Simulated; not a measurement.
# Meshes and cutoff for the phonons of MgSe (Fm-3m), part 3 of 3

How do the frequencies of MgSe (Fm-3m) move with q mesh, k mesh and cutoff?

DFT PBE, scalar-relativistic, plane waves, PAW.

So far, highest frequency on the path or at a solved wavevector (cm⁻¹): 320 in steps 3, 4, 10 and 11. The relaxed cell has a = 5.508 Å (conventional setting).

The database entry behind the starting cell differs from later determinations by our own check (0.1 to 0.3 % short, probably kX units), so it need not match the best structure at ambient conditions.

## Step 14: Another cutoff, cutoff 170 eV, q mesh 2×2×2

The cutoff is set to 170 eV on a small fixed q mesh.

input.yaml

```yaml
crystal:
  lattice:
    - [0.0, 2.754070968, 2.754070968]
    - [2.754070968, 0.0, 2.754070968]
    - [2.754070968, 2.754070968, 0.0]
  atoms:
    - { symbol: Mg, position: [0.0, 0.0, 0.0] }
    - { symbol: Se, position: [0.5, 0.5, 0.5] }
kpoints:
  mp_grid: { grid: [12, 12, 12] }
hamiltonian:
  xc: pbe
scf:
  occupations: { method: fixed }
output:
  eigenvalues: true
phonons:
  method: dfpt
  qmesh: [2, 2, 2]
  temperatures: { t_max: 1000, t_step: 50 }
  qpath:
    path:
      - [[0.0, 0.0, 0.0], [0.5, 0.0, 0.5], [0.625, 0.25, 0.625]]
      - [[0.375, 0.375, 0.75], [0.0, 0.0, 0.0], [0.5, 0.5, 0.5], [0.5, 0.25, 0.75], [0.5, 0.0, 0.5]]
    npoints: 10
basis:
  ecutwfc: 170
```

The run is started by

```sh
$ dft run input.yaml --threads 4 --pin off --max-ram 7168MiB --backend cpu --events-out ev --progress --plain --runs-dir out
```

Numbers of over 12 decimals in the logs are rounded to 6 here.

The log of the run:

```text
Warning: basis.ecutwfc = 170 eV is below the records' recommended 420 eV, and the density's cutoff is lower with it unless basis.ecutrho_ratio is high enough to keep the records' density cutoff: compare with a run at a higher cutoff
[...]
Crystal: 2 atoms, lattice volume = 41.779 Å³
Basis set: ecut = 170 eV, 181 PW (Γ), exchange–correlation on 36×36×36 points (8 copies of the dense FFT grid, shifted against one another)
Bands: 17, of which v1, the nominal top of the filled ones, is band 13 counted from 1 (12 counted from 0)
Symmetry: 48 space group operations
k-points: 72 of 1728
[...]
SCF iter   1: F=—  HF=-7383.282632 eV  |F-HF|=—  |Δ(HF+E_count)|=         —  Δρ=4.69e-2  dr2=2.72e-1  ethr=1.77e-3  ⟨swp⟩=3.0  Hψ=4833  notcnv=0  defer=134
[...]
SCF iter   8: F=-7381.143720 eV  HF=-7381.143720 eV  |F-HF|=9.09e-13  |Δ(HF+E_count)|=  1.60e-10  Δρ=6.37e-8  dr2=1.10e-12  ethr=1.00e-12  ⟨swp⟩=3.4  Hψ=5607  notcnv=0
SCF 1 converged in 8 iterations: F = -7381.143720 eV  dr2 = 1.10e-12
[...]
k-points: 163 of 1728 (irreducible under 8 space group operations, time reversal used)
[...]
SCF iter   2: F=-7381.143720 eV  HF=-7381.143720 eV  |F-HF|=9.09e-13  |Δ(HF+E_count)|=  7.00e-11  Δρ=3.88e-8  dr2=4.12e-13  ethr=1.00e-12  ⟨swp⟩=4.4  Hψ=8000  notcnv=0
SCF 2 converged in 2 iterations: F = -7381.143720 eV  dr2 = 4.12e-13
[...]
SCF converged after 8 iterations
Free energy (F): -7381.143720 eV
[...]
Internal energy: -7381.143720 eV  (E = F + TS)
E sigma→0 (E₀):  -7381.143720 eV
Fermi energy:    7.160534 eV
[...]
--- Band table (eV; the first three rows and the last of 72) ---
  k-point 0: bands = [... 9 lower, -5.7096, 7.1605, 7.1605, 7.1605, 9.4524, 15.0720, 15.0720, 15.0720]
  k-point 1: bands = [... 9 lower, -5.6575, 6.5229, 7.1186, 7.1186, 10.0048, 14.7792, 15.1833, 15.1833]
  k-point 2: bands = [... 9 lower, -5.5072, 5.3944, 7.0085, 7.0085, 10.8065, 14.5088, 15.1323, 15.1323]
  k-point 71: bands = [... 9 lower, -4.4215, 4.0653, 4.0653, 4.7825, 11.6679, 14.2368, 14.9362, 14.9362]
[...]
ASR residual: 3.843e-3 → 0.000e0 eV/Å²; symmetrization residual: 8.735e-6 eV/Å²
  ASR residual per site (eV/Å²): 3.84e-3 1.55e-3
  Γ frequencies (cm⁻¹): 0.00 0.00 0.00 297.29 297.29 297.29
  Unit cell's response to a homogeneous field, on a k mesh of 12×12×12: 1 representative field direction (Σ response iterations 7)
  ε∞ (high-frequency dielectric tensor):
        6.440307    -0.000000    -0.000000
        0.000000     6.440307    -0.000000
       -0.000000     0.000000     6.440307
  ε⁰ (static dielectric tensor): not given — the deck does not say what the cell's rigid motions are, and on a molecule in a box or a wire the rigid rotations would enter the sum over the modes at Γ. For a crystal or a slab, whose only rigid motions are the translations, set phonons.rigid_motions: translations.
  Born effective charges Z* (e; rows j = field, columns β = displacement):
    site 0:
         2.50203    0.00000   -0.00000
        -0.00000    2.50203    0.00000
         0.00000   -0.00000    2.50203
    site 1:
        -2.50203   -0.00000    0.00000
         0.00000   -2.50203   -0.00000
         0.00000    0.00000   -2.50203
  Z* charge neutrality: 2.498e-4 e pre-enforcement
  k-mesh period / interband length: 46.7 Å / 2.97 Å = 15.75 at k = (0.0000, 0.0000, 0.0000), direct gap 2.292 eV — 14 or more, which is no proof of convergence
  optical modes at Γ without the LO–TO term, one row a degenerate level:
      ω (cm⁻¹)  modes    IR ((D/Å)²/amu)
        297.29      3            23.3133
  optical modes at Γ + LO–TO along q̂ = [1.0000, 0.0000, 0.0000]:
      ω (cm⁻¹)  modes    IR ((D/Å)²/amu)
        297.29      2            15.5422
        387.28      1             7.7711
  optical modes at Γ + LO–TO along q̂ = [0.0000, 1.0000, 0.0000]:
      ω (cm⁻¹)  modes    IR ((D/Å)²/amu)
        297.29      2            15.5422
        387.28      1             7.7711
  optical modes at Γ + LO–TO along q̂ = [0.0000, 0.0000, 1.0000]:
      ω (cm⁻¹)  modes    IR ((D/Å)²/amu)
        297.29      2            15.5422
        387.28      1             7.7711
--- Phonons (arbitrary-q DFPT): 3 irreducible q on the 2×2×2 mesh ---
[...]
interpolated dispersion: 63 rows × 6 modes
[...]
```

The job ended after 21 s (4 threads of Arm Neoverse V2, shared host; peak memory 0.74 GiB).

The run finished; it serves as a test, and its numbers are not taken as the result.

## Step 15: Another cutoff, cutoff 230 eV, q mesh 2×2×2

The cutoff is set to 230 eV on a small fixed q mesh.

input.yaml, as its differences from that of step 14:

```diff
@@ -26,2 +26,2 @@
 basis:
-  ecutwfc: 170
+  ecutwfc: 230
```

The log of the run:

```text
[...]
Crystal: 2 atoms, lattice volume = 41.779 Å³
Basis set: ecut = 230 eV, 331 PW (Γ), exchange–correlation on 40×40×40 points (8 copies of the dense FFT grid, shifted against one another)
Bands: 17, of which v1, the nominal top of the filled ones, is band 13 counted from 1 (12 counted from 0)
Symmetry: 48 space group operations
k-points: 72 of 1728
[...]
SCF iter   1: F=—  HF=-7394.095738 eV  |F-HF|=—  |Δ(HF+E_count)|=         —  Δρ=7.83e-3  dr2=5.81e-3  ethr=1.77e-3  ⟨swp⟩=3.7  Hψ=5345  notcnv=0  defer=105
[...]
SCF iter   8: F=-7393.942599 eV  HF=-7393.942599 eV  |F-HF|=0.00e0  |Δ(HF+E_count)|=  2.91e-11  Δρ=3.62e-8  dr2=2.13e-13  ethr=1.00e-12  ⟨swp⟩=6.0  Hψ=5562  notcnv=0
SCF 1 converged in 8 iterations: F = -7393.942599 eV  dr2 = 2.13e-13
[...]
k-points: 163 of 1728 (irreducible under 8 space group operations, time reversal used)
[...]
SCF iter   2: F=-7393.942599 eV  HF=-7393.942599 eV  |F-HF|=0.00e0  |Δ(HF+E_count)|=  9.09e-12  Δρ=1.75e-8  dr2=4.69e-14  ethr=1.00e-12  ⟨swp⟩=4.4  Hψ=7018  notcnv=0
SCF 2 converged in 2 iterations: F = -7393.942599 eV  dr2 = 4.69e-14
[...]
SCF converged after 8 iterations
Free energy (F): -7393.942599 eV
[...]
Internal energy: -7393.942599 eV  (E = F + TS)
E sigma→0 (E₀):  -7393.942599 eV
Fermi energy:    7.317868 eV
[...]
--- Band table (eV; the first three rows and the last of 72) ---
  k-point 0: bands = [... 9 lower, -5.4711, 7.3179, 7.3179, 7.3179, 9.7027, 14.8929, 14.8929, 14.8929]
  k-point 1: bands = [... 9 lower, -5.4148, 6.6828, 7.2746, 7.2746, 10.2549, 14.6503, 15.0182, 15.0182]
  k-point 2: bands = [... 9 lower, -5.2532, 5.5392, 7.1626, 7.1626, 11.0396, 14.5054, 15.0266, 15.0266]
  k-point 71: bands = [... 9 lower, -4.1086, 4.1617, 4.1617, 4.8836, 11.8045, 14.2734, 14.9343, 14.9343]
[...]
ASR residual: 2.972e-4 → 0.000e0 eV/Å²; symmetrization residual: 5.283e-7 eV/Å²
  ASR residual per site (eV/Å²): 2.97e-4 3.94e-5
  Γ frequencies (cm⁻¹): 0.00 0.00 0.00 183.89 183.89 183.89
[...]
ε∞ (high-frequency dielectric tensor):
        6.543948    -0.000000    -0.000000
        0.000000     6.543948    -0.000000
       -0.000000    -0.000000     6.543948
[...]
Born effective charges Z* (e; rows j = field, columns β = displacement):
    site 0:
         2.47729    0.00000   -0.00000
        -0.00000    2.47729   -0.00000
         0.00000    0.00000    2.47729
    site 1:
        -2.47729   -0.00000    0.00000
         0.00000   -2.47729    0.00000
         0.00000   -0.00000   -2.47729
  Z* charge neutrality: 6.929e-6 e pre-enforcement
[...]
optical modes at Γ without the LO–TO term, one row a degenerate level:
      ω (cm⁻¹)  modes    IR ((D/Å)²/amu)
        183.89      3            22.8546
  optical modes at Γ + LO–TO along q̂ = [1.0000, 0.0000, 0.0000]:
      ω (cm⁻¹)  modes    IR ((D/Å)²/amu)
        183.89      2            15.2364
        305.37      1             7.6182
  optical modes at Γ + LO–TO along q̂ = [0.0000, 1.0000, 0.0000]:
      ω (cm⁻¹)  modes    IR ((D/Å)²/amu)
        183.89      2            15.2364
        305.37      1             7.6182
  optical modes at Γ + LO–TO along q̂ = [0.0000, 0.0000, 1.0000]:
      ω (cm⁻¹)  modes    IR ((D/Å)²/amu)
        183.89      2            15.2364
        305.37      1             7.6182
--- Phonons (arbitrary-q DFPT): 3 irreducible q on the 2×2×2 mesh ---
[...]
interpolated dispersion: 63 rows × 6 modes
[...]
```

It took 22 s on 4 threads; peak memory 0.69 GiB.

The run finished; it serves as a test, and its numbers are not taken as the result.

## Step 16: Another cutoff, cutoff 290 eV, q mesh 2×2×2

The cutoff is set to 290 eV on a small fixed q mesh.

input.yaml, as its differences from that of step 15:

```diff
@@ -26,2 +26,2 @@
 basis:
-  ecutwfc: 230
+  ecutwfc: 290
```

The log of the run:

```text
[...]
Crystal: 2 atoms, lattice volume = 41.779 Å³
Basis set: ecut = 290 eV, 459 PW (Γ), exchange–correlation on 48×48×48 points (8 copies of the dense FFT grid, shifted against one another)
Bands: 17, of which v1, the nominal top of the filled ones, is band 13 counted from 1 (12 counted from 0)
Symmetry: 48 space group operations
k-points: 72 of 1728
[...]
SCF iter   1: F=—  HF=-7395.287769 eV  |F-HF|=—  |Δ(HF+E_count)|=         —  Δρ=1.42e-3  dr2=2.55e-4  ethr=1.77e-3  ⟨swp⟩=4.2  Hψ=4935  notcnv=0  defer=74
[...]
SCF iter   7: F=-7395.283889 eV  HF=-7395.283889 eV  |F-HF|=1.82e-12  |Δ(HF+E_count)|=  7.62e-10  Δρ=1.84e-7  dr2=6.31e-12  ethr=1.00e-12  ⟨swp⟩=4.8  Hψ=6676  notcnv=0
SCF 1 converged in 7 iterations: F = -7395.283889 eV  dr2 = 6.31e-12
[...]
k-points: 163 of 1728 (irreducible under 8 space group operations, time reversal used)
[...]
SCF iter   3: F=-7395.283889 eV  HF=-7395.283889 eV  |F-HF|=1.09e-11  |Δ(HF+E_count)|=  2.55e-11  Δρ=3.82e-7  dr2=2.91e-11  ethr=1.00e-12  ⟨swp⟩=1.0  Hψ=6200  notcnv=0
SCF 2 converged in 3 iterations: F = -7395.283889 eV  dr2 = 2.91e-11
[...]
SCF converged after 7 iterations
Free energy (F): -7395.283889 eV
[...]
Internal energy: -7395.283889 eV  (E = F + TS)
E sigma→0 (E₀):  -7395.283889 eV
Fermi energy:    7.360868 eV
[...]
--- Band table (eV; the first three rows and the last of 72) ---
  k-point 0: bands = [... 9 lower, -5.4160, 7.3609, 7.3609, 7.3609, 9.7610, 14.8118, 14.8118, 14.8118]
  k-point 1: bands = [... 9 lower, -5.3595, 6.7244, 7.3170, 7.3170, 10.3125, 14.5910, 14.9356, 14.9356]
  k-point 2: bands = [... 9 lower, -5.1971, 5.5759, 7.2036, 7.2036, 11.0888, 14.4713, 14.9543, 14.9543]
  k-point 71: bands = [... 9 lower, -4.0397, 4.1889, 4.1889, 4.9081, 11.8044, 14.2629, 14.9053, 14.9053]
[...]
ASR residual: 1.243e-4 → 0.000e0 eV/Å²; symmetrization residual: 9.349e-7 eV/Å²
  ASR residual per site (eV/Å²): 5.45e-5 1.24e-4
  Γ frequencies (cm⁻¹): 0.00 0.00 0.00 171.53 171.53 171.53
[...]
ε∞ (high-frequency dielectric tensor):
        6.600412    -0.000000     0.000000
        0.000000     6.600412    -0.000000
        0.000000     0.000000     6.600412
[...]
Born effective charges Z* (e; rows j = field, columns β = displacement):
    site 0:
         2.47959    0.00000   -0.00000
        -0.00000    2.47959    0.00000
         0.00000   -0.00000    2.47959
    site 1:
        -2.47959   -0.00000    0.00000
         0.00000   -2.47959   -0.00000
         0.00000    0.00000   -2.47959
  Z* charge neutrality: 2.046e-5 e pre-enforcement
[...]
optical modes at Γ without the LO–TO term, one row a degenerate level:
      ω (cm⁻¹)  modes    IR ((D/Å)²/amu)
        171.53      3            22.8971
  optical modes at Γ + LO–TO along q̂ = [1.0000, 0.0000, 0.0000]:
      ω (cm⁻¹)  modes    IR ((D/Å)²/amu)
        171.53      2            15.2647
        297.41      1             7.6324
  optical modes at Γ + LO–TO along q̂ = [0.0000, 1.0000, 0.0000]:
      ω (cm⁻¹)  modes    IR ((D/Å)²/amu)
        171.53      2            15.2647
        297.41      1             7.6324
  optical modes at Γ + LO–TO along q̂ = [0.0000, 0.0000, 1.0000]:
      ω (cm⁻¹)  modes    IR ((D/Å)²/amu)
        171.53      2            15.2647
        297.41      1             7.6324
--- Phonons (arbitrary-q DFPT): 3 irreducible q on the 2×2×2 mesh ---
[...]
interpolated dispersion: 63 rows × 6 modes
[...]
```

Elapsed: 25 s, on 4 threads; peak memory 0.83 GiB.

The run finished; it serves as a test, and its numbers are not taken as the result.

## Step 17: Another cutoff, cutoff 360 eV, q mesh 2×2×2

The cutoff is set to 360 eV on a small fixed q mesh.

input.yaml, as its differences from that of step 16:

```diff
@@ -26,2 +26,2 @@
 basis:
-  ecutwfc: 290
+  ecutwfc: 360
```

The log of the run:

```text
[...]
Crystal: 2 atoms, lattice volume = 41.779 Å³
Basis set: ecut = 360 eV, 645 PW (Γ), exchange–correlation on 50×50×50 points (8 copies of the dense FFT grid, shifted against one another)
Bands: 17, of which v1, the nominal top of the filled ones, is band 13 counted from 1 (12 counted from 0)
Symmetry: 48 space group operations
k-points: 72 of 1728
[...]
optical modes at Γ + LO–TO along q̂ = [0.0000, 1.0000, 0.0000]:
      ω (cm⁻¹)  modes    IR ((D/Å)²/amu)
        172.43      2            15.2995
        298.01      1             7.6497
  optical modes at Γ + LO–TO along q̂ = [0.0000, 0.0000, 1.0000]:
      ω (cm⁻¹)  modes    IR ((D/Å)²/amu)
        172.43      2            15.2995
        298.01      1             7.6497
--- Phonons (arbitrary-q DFPT): 3 irreducible q on the 2×2×2 mesh ---
[...]
interpolated dispersion: 63 rows × 6 modes
[...]
[key lines of the parts left out:]
SCF converged after 7 iterations
Free energy (F): -7395.363046 eV
Fermi energy:    7.365723 eV
```

Wall time 34 s (4 threads); peak memory 0.95 GiB; 2.2 min of CPU time.

The highest optical mode at the zone centre (no LO-TO term) is 172.4 cm⁻¹, +0.1 cm⁻¹ against the base run.

## Step 18: Another cutoff, cutoff 550 eV, q mesh 2×2×2

The cutoff is set to 550 eV on a small fixed q mesh.

input.yaml, as its differences from that of step 17:

```diff
@@ -26,2 +26,2 @@
 basis:
-  ecutwfc: 360
+  ecutwfc: 550
```

The log of the run:

```text
[...]
Crystal: 2 atoms, lattice volume = 41.779 Å³
Basis set: ecut = 550 eV, 1243 PW (Γ), exchange–correlation on 60×60×60 points (8 copies of the dense FFT grid, shifted against one another)
Bands: 17, of which v1, the nominal top of the filled ones, is band 13 counted from 1 (12 counted from 0)
Symmetry: 48 space group operations
k-points: 72 of 1728
[...]
optical modes at Γ + LO–TO along q̂ = [0.0000, 1.0000, 0.0000]:
      ω (cm⁻¹)  modes    IR ((D/Å)²/amu)
        172.34      2            15.3020
        297.87      1             7.6510
  optical modes at Γ + LO–TO along q̂ = [0.0000, 0.0000, 1.0000]:
      ω (cm⁻¹)  modes    IR ((D/Å)²/amu)
        172.34      2            15.3020
        297.87      1             7.6510
--- Phonons (arbitrary-q DFPT): 3 irreducible q on the 2×2×2 mesh ---
[...]
interpolated dispersion: 63 rows × 6 modes
[...]
[key lines of the parts left out:]
SCF converged after 8 iterations
Free energy (F): -7395.364331 eV
Fermi energy:    7.365616 eV
```

Wall time 74 s (4 threads); peak memory 1.3 GiB.

Frequencies (cm⁻¹) solved at each irreducible wavevector; negative means imaginary. Frequencies by wavevector, by row:

| q in reciprocal lattice units | star | mode 1 | mode 2 | mode 3 | mode 4 | mode 5 | mode 6 |
| --- | --- | --- | --- | --- | --- | --- | --- |
| 0 0 0 | 1 | 0 | 0 | 0 | 172.3 | 172.3 | 172.3 |
| 0 0 -0.5 | 4 | 93.7 | 93.7 | 168.4 | 177.5 | 177.5 | 320.2 |
| 0 -0.5 -0.5 | 3 | 77.7 | 77.7 | 116.1 | 186.6 | 186.6 | 206.2 |

The highest optical mode at the zone centre (no LO-TO term) is 172.3 cm⁻¹, -0.0 cm⁻¹ against the base run.

## Step 19: Results

```json
{"mean frequency, q mesh 2×2×2": "158 cm⁻¹", "mean frequency, q mesh 3×3×3": "157 cm⁻¹", "mean frequency, q mesh 6×6×6": "158 cm⁻¹", "highest optical mode at the zone centre (no LO-TO term), k-mesh 4×4×4": "169 cm⁻¹", "highest optical mode at the zone centre (no LO-TO term), k-mesh 6×6×6": "172 cm⁻¹", "highest optical mode at the zone centre (no LO-TO term), k-mesh 8×8×8": "172 cm⁻¹", "highest optical mode at the zone centre (no LO-TO term), k-mesh 12×12×12": "172 cm⁻¹", "highest optical mode at the zone centre (no LO-TO term), k-mesh 18×18×18": "172 cm⁻¹", "highest optical mode at the zone centre (no LO-TO term), cutoff 170 eV": "297 cm⁻¹", "highest optical mode at the zone centre (no LO-TO term), cutoff 230 eV": "184 cm⁻¹", "highest optical mode at the zone centre (no LO-TO term), cutoff 290 eV": "172 cm⁻¹", "highest optical mode at the zone centre (no LO-TO term), cutoff 360 eV": "172 cm⁻¹", "highest optical mode at the zone centre (no LO-TO term), cutoff 550 eV": "172 cm⁻¹"}
```

In words: Over the whole q mesh series, coarse runs included, the mean frequency runs from 157.3 to 158.4 cm⁻¹; from 2×2×2 on it stays within 0.9 cm⁻¹ of the finest run (6×6×6), against a tolerance of 1.6. Over the whole k mesh series, coarse runs included, the lowest mode on the q mesh (acoustic modes at Γ apart) runs from 74.5 to 77.7 cm⁻¹; from 6×6×6 on all solved modes stay within 1.4 cm⁻¹ of the finest run (18×18×18), against a tolerance of 3.2. Over the whole cutoff series, coarse runs included, the lowest mode on the q mesh (acoustic modes at Γ apart) runs from 77.6 to 126.1 cm⁻¹; from 290 eV on all solved modes stay within 0.8 cm⁻¹ of the finest run (550 eV), against a tolerance of 3.2. All runs share the cell relaxed at the base settings, which is not exactly at rest under another k mesh or cutoff. These are harmonic frequencies at zero temperature: anharmonic shifts, linewidths and thermal expansion are left out.

[Logs are printed without paths, hosts, clocks, repeated set-up lines and the standing remarks that a program may print on its own settings, such as how far it seeks lower states.]

[Hosts, paths, dates, database ids (printed as entryN), source tags and the programs' standing remarks are cut or masked in the printed files.]
